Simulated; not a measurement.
SiO2 (P2_1), computed twice by G0W0.

```xyz
12
Lattice="4.9308 0.0000 0.0000 0.0000 8.1797 0.0000 -2.3780 0.0000 4.4040" Properties=species:S:1:pos:R:3 pbc="T T T"
Si    2.0360    7.6708    1.5392
Si    2.9489    4.6106    1.3486
Si    0.5168    3.5809    2.8649
Si   -0.3962    0.5207    3.0554
O     0.8211    7.7402    2.5993
O     2.4730    6.1404    1.3628
O    -0.7321    4.4613    2.3522
O     1.0352    4.1822    4.2694
O     1.7316    3.6503    1.8047
O     0.0798    2.0506    3.0412
O     3.2849    0.3715    2.0518
O     1.5175    0.0923    0.1346
```

The cell and positions are those that the Materials Project relaxed with its own functionals (PBE, PBE+U or r2SCAN), kept fixed.

The first (start LDA, 4×2×4 mesh, 160 empty bands, screening to 54 eV, PAW set soft_1 files; 1 × NVIDIA H100 80GB HBM3 (shared by 6 runs) with 3 threads of AMD EPYC 7R13 (Zen 3), shared host) gave, on its mesh: starting gap 5.51 eV, G0W0 gap 8.36 eV, RPA ε∞ (mean) 2.20, 35 s.

**Question.** The second changes empty bands from 160 to 452 and screening cutoff (eV) from 54 to 108. What does it give?

It gave: starting gap 5.51 eV, G0W0 gap 8.52 eV, RPA ε∞ (mean) 2.19, 44 s. The G0W0 gap moves by +0.16 eV, +0.00 eV from the start and +0.16 eV from the correction. Σc changes by −0.21 eV at the valence top and −0.05 eV at the conduction bottom, and Σx − Vxc between them by +0.00 eV.

Limits: not at the basis limit; coarse k mesh.

[Paths, hosts, dates, memory and timing lines, banners, echoed tables and standing remarks are left out of the program output.]

[Logs are printed without paths, hosts, clocks, repeated set-up lines and the standing remarks that a program may print on its own settings, such as how far it seeks lower states.]

[Runs of the session that timed out or met a known fault of the program may be left out.]

[Cells called generated may have been cut or substituted from an entry of the Crystallography Open Database or the Materials Project.]

[Hosts, paths, dates, database ids (printed as entryN), source tags and the programs' standing remarks are cut or masked in the printed files.]
